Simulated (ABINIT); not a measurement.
## A GW chain in ABINIT: CsBr (Fm-3m)

How does a plane-wave GW calculation on CsBr (Fm-3m) run from the first input to the gap?

Main program and level: ABINIT 10.8.3; LDA and many-body steps on it, plane waves.

Report form: the programs' logs are mostly left out.

## (1) The structure

The structure is cubic, space group Fm-3m (No. 225). Conventional cell: a = 7.322 Å, b = 7.322 Å, c = 7.322 Å, α = 90.00°, β = 90.00°, γ = 90.00°. Nearest to Cs lie 6 Br at 3.66 Å. Nearest to Br lie 6 Cs at 3.66 Å. Farther neighbours and most contacts between anions are not listed.

The cell and positions are those that the Materials Project relaxed with its own functionals (PBE, PBE+U or r2SCAN), kept fixed. This is not the form that CsBr usually takes at ambient conditions. Spin-orbit coupling is left out unless a step names it.

## (2) Ground state

This step: ABINIT 10.8.3; DFT, LDA, plane waves, norm-conserving pseudopotentials.

The ground-state density comes first.

File run.abi:

```
acell 3*1.0 Angstrom
rprim 
  -0.000000000000 3.661035059300 3.661035059300
  3.661035059300 -0.000000000000 3.661035059300
  3.661035059300 3.661035059300 -0.000000000000
ntypat 2
znucl 55 35
natom 2
typat 1 2
xred 
  0.000000000000 0.000000000000 0.000000000000
  0.500000000000 0.500000000000 0.500000000000
pp_dirpath "pseudos"
pseudos "Cs.upf, Br.upf"
ecut 18
ngkpt 6 6 6
nshiftk 1
shiftk 0 0 0
kptopt 1
chksymbreak 0
nband 13
occopt 1
tolvrs 1e-10
nstep 60
prtwf 0
optforces 0
optstress 0
indata_prefix "in"
outdata_prefix "out"
tmpdata_prefix "tmp"
```

Run with:

```sh
$ OMP_NUM_THREADS=1 mpirun -n 4 abinit run.abi > log
```

It took 6.1 s on 4 MPI ranks of Arm Neoverse V2, shared host; peak memory 0.29 GiB; 24 s of CPU time.

This step gave:

* total energy: -1070.7806 eV
* gap: 3.939 eV
* k of the valence top: 0, 0, 0
* k of the conduction bottom: 0, 0, 0
* least direct gap: 3.939 eV

The gap is direct, at Γ.

## (3) Bands along the symmetry lines

Levels along a band path, at the cheap level, show where the edges lie and whether the meshes to come will hold them.

File run.abi:

```
acell 3*1.0 Angstrom
rprim 
  -0.000000000000 3.661035059300 3.661035059300
  3.661035059300 -0.000000000000 3.661035059300
  3.661035059300 3.661035059300 -0.000000000000
ntypat 2
znucl 55 35
natom 2
typat 1 2
xred 
  0.000000000000 0.000000000000 0.000000000000
  0.500000000000 0.500000000000 0.500000000000
pp_dirpath "pseudos"
pseudos "Cs.upf, Br.upf"
ecut 18
iscf -2
irdden 1
kptopt 0
nkpt 50
kpt 
  0.00000000 0.00000000 0.00000000
  0.06250000 0.00000000 0.06250000
  0.12500000 0.00000000 0.12500000
  0.18750000 0.00000000 0.18750000
  0.25000000 0.00000000 0.25000000
  0.31250000 0.00000000 0.31250000
  0.37500000 0.00000000 0.37500000
  0.43750000 0.00000000 0.43750000
  0.50000000 0.00000000 0.50000000
  0.51562500 0.03125000 0.51562500
  0.53125000 0.06250000 0.53125000
  0.54687500 0.09375000 0.54687500
  0.56250000 0.12500000 0.56250000
  0.57812500 0.15625000 0.57812500
  0.59375000 0.18750000 0.59375000
  0.60937500 0.21875000 0.60937500
  0.62500000 0.25000000 0.62500000
  0.37500000 0.37500000 0.75000000
  0.32812500 0.32812500 0.65625000
  0.28125000 0.28125000 0.56250000
  0.23437500 0.23437500 0.46875000
  0.18750000 0.18750000 0.37500000
  0.14062500 0.14062500 0.28125000
  0.09375000 0.09375000 0.18750000
  0.04687500 0.04687500 0.09375000
  0.00000000 0.00000000 0.00000000
  0.06250000 0.06250000 0.06250000
  0.12500000 0.12500000 0.12500000
  0.18750000 0.18750000 0.18750000
  0.25000000 0.25000000 0.25000000
  0.31250000 0.31250000 0.31250000
  0.37500000 0.37500000 0.37500000
  0.43750000 0.43750000 0.43750000
  0.50000000 0.50000000 0.50000000
  0.50000000 0.46875000 0.53125000
  0.50000000 0.43750000 0.56250000
  0.50000000 0.40625000 0.59375000
  0.50000000 0.37500000 0.62500000
  0.50000000 0.34375000 0.65625000
  0.50000000 0.31250000 0.68750000
  0.50000000 0.28125000 0.71875000
  0.50000000 0.25000000 0.75000000
  0.50000000 0.21875000 0.71875000
  0.50000000 0.18750000 0.68750000
  0.50000000 0.15625000 0.65625000
  0.50000000 0.12500000 0.62500000
  0.50000000 0.09375000 0.59375000
  0.50000000 0.06250000 0.56250000
  0.50000000 0.03125000 0.53125000
  0.50000000 0.00000000 0.50000000
istwfk *1
nband 15
nbdbuf 2
tolwfr 1e-08
nstep 40
prtwf 0
prtvol 0
indata_prefix "in"
outdata_prefix "out"
tmpdata_prefix "tmp"
```

The job ended after 11 s (4 MPI ranks; peak memory 0.27 GiB; 44 s of CPU time).

This step gave:

* gap: 3.939 eV
* k of the valence top: 0, 0, 0
* k of the conduction bottom: 0, 0, 0
* least direct gap: 3.939 eV

The gap is 3.939 eV, as in the run before at this level.

The electronic bands at the labelled points (eV, zero at the top of the highest filled band; v1 is the highest filled band, c1 the lowest empty one):

| point | v4 | v3 | v2 | v1 | c1 | c2 | c3 | c4 |
| --- | --- | --- | --- | --- | --- | --- | --- | --- |
| Γ | -6.08 | 0.00 | 0.00 | 0.00 | 3.94 | 6.27 | 6.27 | 6.27 |
| halfway | -6.13 | -0.47 | -0.03 | -0.03 | 5.11 | 5.38 | 7.50 | 7.55 |
| X | -6.21 | -0.13 | -0.03 | -0.03 | 4.83 | 6.39 | 8.04 | 8.19 |
| halfway | -6.19 | -0.13 | -0.12 | -0.08 | 5.01 | 6.62 | 7.76 | 8.23 |
| U | -6.16 | -0.32 | -0.19 | -0.12 | 5.49 | 7.12 | 7.19 | 8.06 |
| jump to K | -6.16 | -0.32 | -0.19 | -0.12 | 5.49 | 7.12 | 7.19 | 8.06 |
| halfway | -6.08 | -0.53 | -0.29 | -0.06 | 5.44 | 6.03 | 6.94 | 7.53 |
| Γ | -6.08 | 0.00 | 0.00 | 0.00 | 3.94 | 6.27 | 6.27 | 6.27 |
| halfway | -6.09 | -0.42 | -0.18 | -0.18 | 5.13 | 6.16 | 6.90 | 6.90 |
| L | -6.09 | -0.74 | -0.35 | -0.35 | 6.45 | 6.54 | 8.01 | 8.01 |
| halfway | -6.10 | -0.54 | -0.27 | -0.23 | 6.31 | 6.32 | 7.64 | 8.15 |
| W | -6.10 | -0.42 | -0.11 | -0.11 | 6.13 | 6.13 | 7.20 | 7.90 |
| halfway | -6.15 | -0.23 | -0.13 | -0.06 | 5.18 | 6.78 | 7.37 | 8.21 |
| X | -6.21 | -0.13 | -0.03 | -0.03 | 4.83 | 6.39 | 8.04 | 8.19 |

## (4) Empty states on the mesh, 2×2×2 mesh, 52 bands

The sums over transitions need many empty states on a uniform mesh; this step solves for them.

File run.abi:

```
acell 3*1.0 Angstrom
rprim 
  -0.000000000000 3.661035059300 3.661035059300
  3.661035059300 -0.000000000000 3.661035059300
  3.661035059300 3.661035059300 -0.000000000000
ntypat 2
znucl 55 35
natom 2
typat 1 2
xred 
  0.000000000000 0.000000000000 0.000000000000
  0.500000000000 0.500000000000 0.500000000000
pp_dirpath "pseudos"
pseudos "Cs.upf, Br.upf"
ecut 18
ngkpt 2 2 2
nshiftk 1
shiftk 0 0 0
kptopt 1
chksymbreak 0
iscf -2
irdden 1
istwfk *1
nband 52
nbdbuf 4
tolwfr 1e-09
nstep 60
prtvol 0
indata_prefix "in"
outdata_prefix "out"
tmpdata_prefix "tmp"
```

Wall time 5.4 s (4 MPI ranks); peak memory 0.25 GiB.

Numbers from this step:

```yaml
gap: 3.939 eV
k_of_the_valence_top: 0, 0, 0
k_of_the_conduction_bottom: 0, 0, 0
least_direct_gap: 3.939 eV
k_points_computed: 3
lowest_point_of_the_top_converged_band_above_the_valence_top: 27.25 eV
```

On this mesh the gap is 3.939 eV.

## (5) Screening, 2×2×2 mesh, 48 bands, screening to 87.1 eV

The RPA dielectric matrix is built and inverted for each q.

This step: RPA screening on LDA, plane waves, norm-conserving pseudopotentials.

Changes to run.abi since step 4:

```diff
@@ -20,10 +20,11 @@
 chksymbreak 0
-iscf -2
-irdden 1
 istwfk *1
-nband 52
-nbdbuf 4
-tolwfr 1e-09
-nstep 60
-prtvol 0
+occopt 1
+irdwfk 1
+optdriver 3
+nband 48
+ecuteps 3.2
+inclvkb 2
+awtr 1
+symchi 1
 indata_prefix "in"
```

Run time: 2.5 s. Hardware: 4 MPI ranks; peak memory 0.1 GiB; 9.5 s of CPU time.

Numbers from this step:

```yaml
eps_infinity_with_local_fields_on_this_mesh_along_the_program_s_q_direction: 2.778
the_same_without_local_fields: 3.312
plasma_frequency: 14.99 eV
plane_waves_in_the_screening_matrix: 169
```

Local fields lower ε∞ by 16 %. On a Γ-centred mesh this coarse the value itself is usually too large, while a short band sum pulls it down.

## (6) Self-energy, 2×2×2 mesh, 48 bands, screening to 87.1 eV

The self-energy is evaluated for the states that the input lists, and the levels follow from it, in one-shot runs by the linearised quasiparticle equation.

This step: G0W0 on LDA, plane waves, norm-conserving pseudopotentials.

Changes to run.abi since step 5:

```diff
@@ -23,8 +23,15 @@
 irdwfk 1
-optdriver 3
+optdriver 4
 nband 48
+gwcalctyp 0
+ecutsigx 18
+symsigma 1
+nkptgw 1
+kptgw 
+  0.0000000000 0.0000000000 0.0000000000
+bdgw 
+  6 12
 ecuteps 3.2
-inclvkb 2
-awtr 1
-symchi 1
+irdscr 1
+ppmodel 1
 indata_prefix "in"
```

Elapsed: 2.5 s, on 4 MPI ranks; peak memory 0.12 GiB; 9.5 s of CPU time.

This step gave:

```
G0W0 gap on the points computed              : 6.07 eV
starting gap on the mesh                     : 3.939 eV
k of the valence top                         : 0, 0, 0
k of the conduction bottom                   : 0, 0, 0
Z at the valence top                         : 0.811
Z at the conduction bottom                   : 0.864
least direct G0W0 gap on the computed points : 6.07 eV
```

The gap on the mesh goes from 3.94 eV to 6.07 eV, a correction of +2.13 eV.

Limits: finite bands, cutoff and mesh; no spin-orbit coupling; coarse k mesh. v1 is the top filled band, c1 the lowest empty one. Levels before and after the correction, in eV, zero at the valence-band top of each column:

|  | conduction bottom | valence top |
| --- | --- | --- |
| Kohn-Sham | 3.94 | 0.00 |
| G0W0 | 6.07 | 0.00 |

|  | level | energy (eV) |
| --- | --- | --- |
| Kohn-Sham | Γ v3-v1 | 0.000 |
| Kohn-Sham | Γ c1 | 3.939 |
| Kohn-Sham | Γ c2-c4 | 6.274 |
| G0W0 | Γ v3-v1 | 0.000 |
| G0W0 | Γ c1 | 6.070 |
| G0W0 | Γ c2-c4 | 8.665 |

## (7) Where the time went

Times are wall times on 4 MPI ranks of Arm Neoverse V2, shared host, good to a factor of about two.

| step | time | share | memory (GiB) |
| --- | --- | --- | --- |
| ground state | 6.1 s | 22 % | 0.29 |
| bands along the symmetry lines | 11 s | 40 % | 0.27 |
| empty states on the mesh | 5.4 s | 20 % | 0.25 |
| screening | 2.5 s | 9 % | 0.1 |
| self-energy | 2.5 s | 9 % | 0.12 |

## (8) What came out

| Property | Result |
| --- | --- |
| LDA gap | 3.94 eV, direct |
| G0W0 gap on the mesh | 6.07 eV |
| GW settings | 2×2×2 mesh, 48 bands, screening to 87.1 eV, Godby-Needs plasmon pole |
| known limits | not at the basis limit; no spin-orbit coupling; coarse k mesh |

G0W0 moves the gap on the mesh from 3.94 eV to 6.07 eV (+2.13 eV), with Z of 0.81 and 0.86 at the edges. Local fields lower the RPA ε∞ on this mesh from 3.31 to 2.78; a Γ-centred mesh this coarse tends to raise both, most where the direct gap is narrow, while a short band sum lowers them. Only 1 of the mesh's irreducible points was corrected, so a valley elsewhere could overtake. The dearest step here is «bands along the symmetry lines». Bands and cutoff are finite, so the gap is not at the basis limit. The miss can reach some tenths of an eV and take either sign; the mesh is an error of its own. In the G0W0 run levels were corrected at 1 k point alone, so a gap called «on the mesh» is the least over those, and an edge elsewhere would be missed. The 2×2×2 mesh is coarse for this cell, which bears on the long-range parts of exchange and screening. The many-body steps are scalar-relativistic: spin-orbit coupling is not in them.

[Paths, hosts, dates, memory and timing lines, banners, echoed tables and standing remarks are left out of the program output.]

[Logs are printed without paths, hosts, clocks, repeated set-up lines and the standing remarks that a program may print on its own settings, such as how far it seeks lower states.]

[Runs of the session that timed out or met a known fault of the program may be left out.]

[Hosts, paths, dates, database ids (printed as entryN), source tags and the programs' standing remarks are cut or masked in the printed files.]

[G0W0 gaps are taken among the corrected bands and points alone; a level outside them can change the order at an edge.]

[Where the unnamed code stands beside ABINIT at settings called matched, ABINIT's density can come from a denser mesh and the files from another edition; pairs whose starting gaps differed by over 0.03 eV were left out, so agreement reads better than it is.]
